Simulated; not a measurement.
# NaF (Fm-3m): F_i (8-fold void), q = 0

One charge state (0) of a self-interstitial in NaF (Fm-3m), run in a cell of 54 host atoms with 1 F put in.

Program: an electronic-structure code. Level of theory: plane-wave PAW DFT, PBEsol, HSE06 and PBE0 form with 0.526 exact exchange; relaxation and single points of a defect supercell. Results are calculated unless marked as measured.

Report form: the programs' logs are mostly left out.

### 1. Starting point

The cell holds 55 atoms: 27 Na and 28 F. Its edges and angles: a = 9.816 Å, b = 9.816 Å, c = 9.816 Å, α = 60.0°, β = 60.0°, γ = 60.0°. It derives from NaF (space group Fm-3m). Nearest the centre at fractional (0.250, 0.250, 0.917): F55 at 0.00 Å, Na25 at 2.00 Å, F6 at 2.00 Å, Na29 at 2.00 Å, F12 at 2.00 Å, Na7 at 2.00 Å, Na19 at 2.00 Å, F24 at 2.00 Å.

Coordinates:

```xyz
55
Lattice="0.0000 6.9412 6.9412 6.9412 0.0000 6.9412 6.9412 6.9412 0.0000" Properties=species:S:1:pos:R:3 pbc="T T T"
Na    0.0000    0.0000    0.0000
F     2.3138    2.3138    2.3138
Na    2.3137    2.3137    0.0000
F     4.6275    4.6275    2.3138
Na    4.6275    4.6275    0.0000
F     6.9412    6.9412    2.3138
Na    2.3137    0.0000    2.3137
F     4.6275    2.3138    4.6275
Na    4.6274    2.3137    2.3137
F     6.9412    4.6275    4.6275
Na    6.9412    4.6275    2.3137
F     9.2550    6.9412    4.6275
Na    4.6275    0.0000    4.6275
F     6.9412    2.3138    6.9412
Na    6.9412    2.3137    4.6275
F     9.2550    4.6275    6.9412
Na    9.2550    4.6275    4.6275
F    11.5687    6.9412    6.9412
Na    0.0000    2.3137    2.3137
F     2.3138    4.6275    4.6275
Na    2.3137    4.6274    2.3137
F     4.6275    6.9412    4.6275
Na    4.6275    6.9412    2.3137
F     6.9412    9.2550    4.6275
Na    2.3137    2.3137    4.6274
F     4.6275    4.6275    6.9412
Na    4.6274    4.6274    4.6274
F     6.9412    6.9412    6.9412
Na    6.9412    6.9412    4.6274
F     9.2550    9.2550    6.9412
Na    4.6275    2.3137    6.9412
F     6.9412    4.6275    9.2550
Na    6.9412    4.6274    6.9412
F     9.2550    6.9412    9.2550
Na    9.2550    6.9412    6.9412
F    11.5687    9.2550    9.2550
Na    0.0000    4.6275    4.6275
F     2.3138    6.9412    6.9412
Na    2.3137    6.9412    4.6275
F     4.6275    9.2550    6.9412
Na    4.6275    9.2550    4.6275
F     6.9412   11.5687    6.9412
Na    2.3137    4.6275    6.9412
F     4.6275    6.9412    9.2550
Na    4.6274    6.9412    6.9412
F     6.9412    9.2550    9.2550
Na    6.9412    9.2550    6.9412
F     9.2550   11.5687    9.2550
Na    4.6275    4.6275    9.2550
F     6.9412    6.9412   11.5687
Na    6.9412    6.9412    9.2550
F     9.2550    9.2550   11.5687
Na    9.2550    9.2550    9.2550
F    11.5687   11.5687   11.5687
F     8.0981    8.0981    3.4706
```

Known beforehand: the electronic dielectric constant, 1.90, and the static one, 5.29, computed on the host (DFPT, PBEsol).

The cell's shortest repeat is 9.8 Å.

Spin is on, and the cell's moment is fixed at 1 μB.

### 2. Geometry, PBEsol

Each atom starts 0.05 Å or so off its site in a random direction: a symmetric start keeps its symmetry, and would miss off-centre moves and Jahn–Teller distortions. Forces are taken at one point at (¼, ¼, ¼). The electron count is odd, so at least one spin is unpaired; this run locks the moment at 1 μB.

Contents of q0_M1.relax/input.yaml:

```yaml
crystal:
  lattice:
    - [0.0, 2.31374787, 2.31374787]
    - [2.31374787, 0.0, 2.31374787]
    - [2.31374787, 2.31374787, 0.0]
  atoms:
    - { symbol: Na, position: [0.0, 0.0, 0.0] }
    - { symbol: F, position: [0.5, 0.5, 0.5] }
  supercell: [3, 3, 3]
  defects: [{ interstitial: { symbol: F, position: [0.25, 0.25, 0.916667] } }]
basis:
  ecutwfc: 420
  xc_grid: 2
hamiltonian:
  xc: pbesol
kpoints:
  mp_grid: { grid: [1, 1, 1], shift: [0.25, 0.25, 0.25] }
magnetization:
  spin_polarized: true
  initial_magnetization: 1
  spin_locking: { lock_magnetization: hard }
scf:
  occupations: { method: fixed }
  max_iter: 80
output:
  forces: true
  charged_corrections:
    epsilon: 1.9
    static_epsilon: 5.29
    defect_position: [0.25, 0.25, 0.916667]
relax:
  f_tol: 0.02
  max_steps: 60
  random_displacement: { amplitude: 0.05, seed: 9762 }
checkpoint:
  write: "../q0_M1.relax.run"
  compress: false
  write_wavefunctions: true
  write_every: 100000
```

The run is started by

```
dft run input.yaml --threads 32 --pin off --max-ram 84787MiB --backend cuda --events-out ev --progress --plain --runs-dir out --max-vram 78GiB
```

It took 6.6 s on 1 × NVIDIA GB200 with 32 threads of Arm Neoverse V2, shared host; peak memory 1.5 GiB.

Relaxation path:

```csv
step,energy less that of the first step (eV),largest force component (eV/Å)
1,0.0000,2.3058
2,-1.5619,1.0268
3,-2.2976,0.6291
4,-2.5099,0.3698
5,-2.6073,0.1263
6,-2.6479,0.1359
7,-2.6622,0.0203
8,-2.6633,0.0093
```

The atoms that moved most (Å, from the sites as typed, ahead of the random displacement, the mean shift of all atoms taken out):

```csv
atom,dx,dy,dz,length
F55,0.587,-0.548,0.628,1.019
F12,0.519,-0.558,0.478,0.900
Na25,0.017,0.224,0.011,0.225
Na17,-0.057,-0.181,-0.051,0.197
Na29,-0.193,-0.013,0.001,0.193
Na13,0.150,0.053,-0.042,0.165
Na7,-0.002,-0.003,-0.161,0.161
Na35,-0.038,0.044,0.119,0.132
```

The largest force component ends at 0.0093 eV/Å, within the tolerance of 0.02 eV/Å. The energy fell by 2.66 eV, counted from the randomly displaced start.

Neighbours of F55 at the end:

```csv
atom,distance (Å)
F12,1.888
Na25,2.087
Na29,2.102
Na7,2.117
F24,2.613
F2,2.646
F6,2.676
Na19,3.011
Na35,3.061
```

### 3. Relaxing the atoms, HSE06

A change of functional changes the forces, most of all where a carrier localises, so the structure is relaxed again under HSE06.

The sampling is now the zone centre alone.

Contents of q0_M1.hrelax/input.yaml:

```yaml
crystal:
  checkpoint: "../q0_M1.relax.run"
  host: checkpoint
basis:
  ecutwfc: 420
  xc_grid: 2
hamiltonian:
  xc: hse06
kpoints:
  mp_grid: { grid: [1, 1, 1] }
magnetization:
  spin_polarized: true
  initial_magnetization: 1
  spin_locking: { lock_magnetization: hard }
scf:
  occupations: { method: fixed }
  max_iter: 80
output:
  forces: true
  charged_corrections:
    epsilon: 1.9
    static_epsilon: 5.29
    defect_position: [0.25, 0.25, 0.916667]
relax:
  f_tol: 0.03
  max_steps: 40
  escape_saddle: false
checkpoint:
  read: "../q0_M1.relax.run"
  write: "../q0_M1.hrelax.run"
  compress: false
  write_wavefunctions: true
  write_every: 100000
```

It took 16 s on 1 × NVIDIA GB200 with 32 threads; peak memory 1.3 GiB; 47 s of CPU time.

The steps of the relaxation:

```csv
step,energy less that of the first step (eV),largest force component (eV/Å)
1,0.0000,0.4199
2,-0.0191,0.1661
3,-0.0232,0.0683
4,-0.0247,0.0038
```

The atoms that moved most (Å):

```csv
atom,dx,dy,dz,length
F55,0.021,-0.059,-0.017,0.065
F12,-0.012,0.050,0.025,0.058
Na7,0.003,0.003,-0.035,0.035
Na35,-0.004,-0.001,0.035,0.035
Na25,-0.016,-0.025,-0.010,0.031
Na17,0.014,0.024,0.008,0.029
F20,-0.001,-0.016,-0.001,0.016
F52,0.001,0.015,0.001,0.015
```

The largest force component ends at 0.0038 eV/Å, within the tolerance of 0.03 eV/Å. The energy fell by 0.02 eV.

Neighbours of F55 at the end:

```csv
atom,distance (Å)
F12,1.827
Na25,2.111
Na29,2.111
Na7,2.112
F24,2.664
F2,2.666
F6,2.667
Na19,3.056
Na35,3.097
Na13,3.103
Na17,3.104
```

### 4. Single point

This run also reports how far each state near the gap is spread, and the spin density at the nuclei.

Contents of q0_M1.hyb/input.yaml:

```yaml
crystal:
  checkpoint: "../q0_M1.hrelax.run"
  host: checkpoint
basis:
  ecutwfc: 420
  xc_grid: 2
hamiltonian:
  xc: hse06
kpoints:
  mp_grid: { grid: [1, 1, 1] }
magnetization:
  spin_polarized: true
  initial_magnetization: 1
  spin_locking: { lock_magnetization: hard }
scf:
  occupations: { method: fermi_dirac, width: 0.01 }
  max_iter: 80
output:
  forces: true
  charged_corrections:
    epsilon: 1.9
    static_epsilon: 5.29
    defect_position: [0.25, 0.25, 0.916667]
  eigenvalues: true
  eigenstates: { localisation: true }
  efg: {}
checkpoint:
  read: "../q0_M1.hrelax.run"
  write: "../q0_M1.hyb.run"
  compress: false
  write_wavefunctions: false
  write_every: 100000
```

Elapsed: 7.3 s, on 1 × NVIDIA GB200 with 32 threads; peak memory 1.7 GiB.

States next to the filling edge at the first k-point, on the run's own zero (eigenstates.tsv). The participation number counts the atoms that a state is spread over, of 55; bands count from 0.

```csv
spin,band,energy (eV),occupation,participation,largest share on,share
down,213,-0.563,1.00,9.7,F24,0.19
down,214,-0.558,1.00,14.0,F18,0.13
down,215,-0.557,1.00,14.1,F54,0.15
down,216,-0.505,1.00,20.9,F54,0.07
down,217,-0.412,1.00,7.0,F18,0.20
down,218,-0.409,1.00,6.9,F54,0.24
down,219,3.970,0.00,2.3,F12,0.46
down,220,8.095,0.00,53.8,Na15,0.02
down,221,10.965,0.00,39.6,F8,0.04
down,222,10.965,0.00,39.5,Na7,0.05
down,223,10.991,0.00,51.6,F46,0.03
up,214,-0.590,1.00,26.1,F40,0.05
up,215,-0.571,1.00,11.1,F18,0.15
up,216,-0.570,1.00,11.4,F54,0.18
up,217,-0.459,1.00,9.2,F18,0.17
up,218,-0.457,1.00,9.2,F54,0.20
up,219,-0.312,1.00,9.5,F12,0.14
up,220,8.090,0.00,53.9,Na15,0.02
up,221,10.958,0.00,39.5,F10,0.04
up,222,10.958,0.00,39.4,Na7,0.05
up,223,10.970,0.00,52.1,F46,0.03
up,224,10.989,0.00,32.4,F26,0.06
```

Under HSE06 at the zone centre alone, the highest filled state is spin up, spread over 10 of 55 atoms, and the lowest empty one, 4.28 eV above it, is spin down, spread over 2 of 55 atoms.

The largest moments in the atoms' spheres: F12 0.47, F55 0.47, F54 0.01, F24 0.01, F16 0.01, F2 0.01 μB.

Isotropic hyperfine couplings from the contact spin densities (Fermi contact term with core polarisation, no dipolar part), the largest:

```csv
atom,isotope,distance from the centre (Å),contact spin density (e/Å³),A (MHz)
F55,19F,1.06,1.15,714.7
F12,19F,2.88,1.15,714.5
F54,19F,4.98,0.0163,10.1
F24,19F,2.10,0.0163,10.1
F16,19F,4.98,0.0158,9.8
F2,19F,2.09,0.0158,9.8
F18,19F,4.98,0.0157,9.8
F6,19F,2.09,0.0157,9.8
Na35,23Na,3.96,-0.0188,-3.3
Na7,23Na,2.12,-0.0188,-3.3
```

### 5. Single point on the relaxed structure

The energy is taken again at one point at (¼, ¼, ¼), on the same structure.

The sampling is now one point at (¼, ¼, ¼).

q0_M1.hybq/input.yaml, as its differences from q0_M1.hyb/input.yaml of step 4:

```diff
@@ -9,3 +9,3 @@
 kpoints:
-  mp_grid: { grid: [1, 1, 1] }
+  mp_grid: { grid: [1, 1, 1], shift: [0.25, 0.25, 0.25] }
 magnetization:
@@ -24,7 +24,5 @@
   eigenvalues: true
-  eigenstates: { localisation: true }
-  efg: {}
 checkpoint:
   read: "../q0_M1.hrelax.run"
-  write: "../q0_M1.hyb.run"
+  write: "../q0_M1.hybq.run"
   compress: false
```

Elapsed: 7.2 s, on 1 × NVIDIA GB200 with 32 threads; peak memory 1.9 GiB; 21 s of CPU time.

Under HSE06 at one point at (¼, ¼, ¼) the largest force component on this structure is 0.01 eV/Å. Filled and empty levels lie 4.29 eV apart.

The largest moments in the atoms' spheres: F12 0.47, F55 0.47, F54 0.01, F24 0.01, F16 0.01, F2 0.01 μB.

### 6. Single point on the relaxed structure, PBE0 form with 0.526 exact exchange

PBE0 form with 0.526 exact exchange on the same structure is run to see how far the result rests on the functional; the sampling changes too, to the zone centre alone, so differences hold both changes.

The sampling is now the zone centre alone.

q0_M1.hyb2/input.yaml, as its differences from q0_M1.hybq/input.yaml of step 5:

```diff
@@ -7,5 +7,5 @@
 hamiltonian:
-  xc: hse06
+  xc: { preset: pbe0, exx: 0.526 }
 kpoints:
-  mp_grid: { grid: [1, 1, 1], shift: [0.25, 0.25, 0.25] }
+  mp_grid: { grid: [1, 1, 1] }
 magnetization:
@@ -26,3 +26,3 @@
   read: "../q0_M1.hrelax.run"
-  write: "../q0_M1.hybq.run"
+  write: "../q0_M1.hyb2.run"
   compress: false
```

Wall time 5.8 s (1 × NVIDIA GB200 with 32 threads); peak memory 1.6 GiB; 15 s of CPU time.

Under PBE0 form with 0.526 exact exchange at the zone centre alone the largest force component on this structure is 0.28 eV/Å, so it isn't at rest in these settings. Filled and empty levels lie 9.10 eV apart, against 4.28 eV under HSE06 at the same k-points.

The largest moments in the atoms' spheres: F12 0.49, F55 0.49, F54 0.00, F24 0.00, F16 0.00, F2 0.00 μB.

From the caveats of place-levels on the PBE0 form with 0.526 exact exchange run of this state at the zone centre alone, each cut to its opening words:

- charge 0 (1 μB): its only k-point is the zone centre, where a defect's energies can be off by tenths of an eV or more
- charge 0 (1 μB): its alignment with the host at atomic sites is doubtful: the mean over the far sites moves by +0.0968 eV from their farther parts to their nearer, more than [...]
- charge 0 (1 μB): its displacements don't fall off away from the defect: farther atoms stand 0.022 Å off the host's places
- charge 0 (1 μB): flagged: stability check not made

### 7. Summary of results

```json
{"charge": "0", "total moment": "1.00 μB, locked in the input", "energy gained in the first finished relaxation of this state as set up": "2.66 eV, from the start as set up", "largest displacement from the places given at the start (HSE06)": "1.08 Å, counted against the far atoms", "neighbours of F55 (HSE06)": "F 1.83, Na 2.11, Na 2.11, Na 2.11, F 2.66, F 2.67, F 2.67 Å", "highest filled state at the first k-point": "spin up, spread over 10 of 55 atoms", "lowest empty state at the first k-point": "4.28 eV above it, spin down, spread over 2 of 55 atoms", "largest moment in an atom's sphere": "0.49 μB on F12, 2.9 Å from the centre; 1 other comes within a tenth of that", "largest contact hyperfine coupling": "715 MHz (19F, F55)"}
```

What this shows: At charge 0 the cell relaxes by 2.66 eV from its start (a figure that depends in part on that start) in its first finished relaxation; after the last one (HSE06) atoms stand up to 1.08 Å from the places given at the start; at the first k-point the highest filled state is spread over 10 of 55 atoms and the lowest empty one lies 4.28 eV above it. place-levels (PBE0 form with 0.526 exact exchange) holds charge 0 at 1 μB, and puts (0/−1) at 5.90 eV above the valence top, with a gap of 12.63 eV. The energy fell by 2.663 eV from the randomly displaced start; against the sites as typed, F55 ends farthest off, by 1.02 Å, once the mean shift is taken out. F55 ends 1.02 Å from where it was put, so the defect's name tells the start alone. Under HSE06, first to last step the energy falls by 0.025 eV; the largest move, 0.06 Å, is that of F55. Judged within 0.08 Å, the space group went from P-1 to R-3m. Limits: sampling at the zone centre alone can move energies of charged and open-shell states by tenths of an eV or more in cells of this size; the structures are those of HSE06; force components of up to 0.28 eV/Å remain in a run at the final settings.

[Logs are printed without paths, hosts, clocks, repeated set-up lines and the standing remarks that a program may print on its own settings, such as how far it seeks lower states.]

[Hosts, paths, dates, database ids (printed as entryN), source tags and the programs' standing remarks are cut or masked in the printed files.]

[A defect's name tells the site on which it was built; relaxed atoms can leave that site.]

[For some hosts the program warned that the k-mesh of the response run may be too coarse for force constants and the static dielectric constant; such warnings are not shown here.]
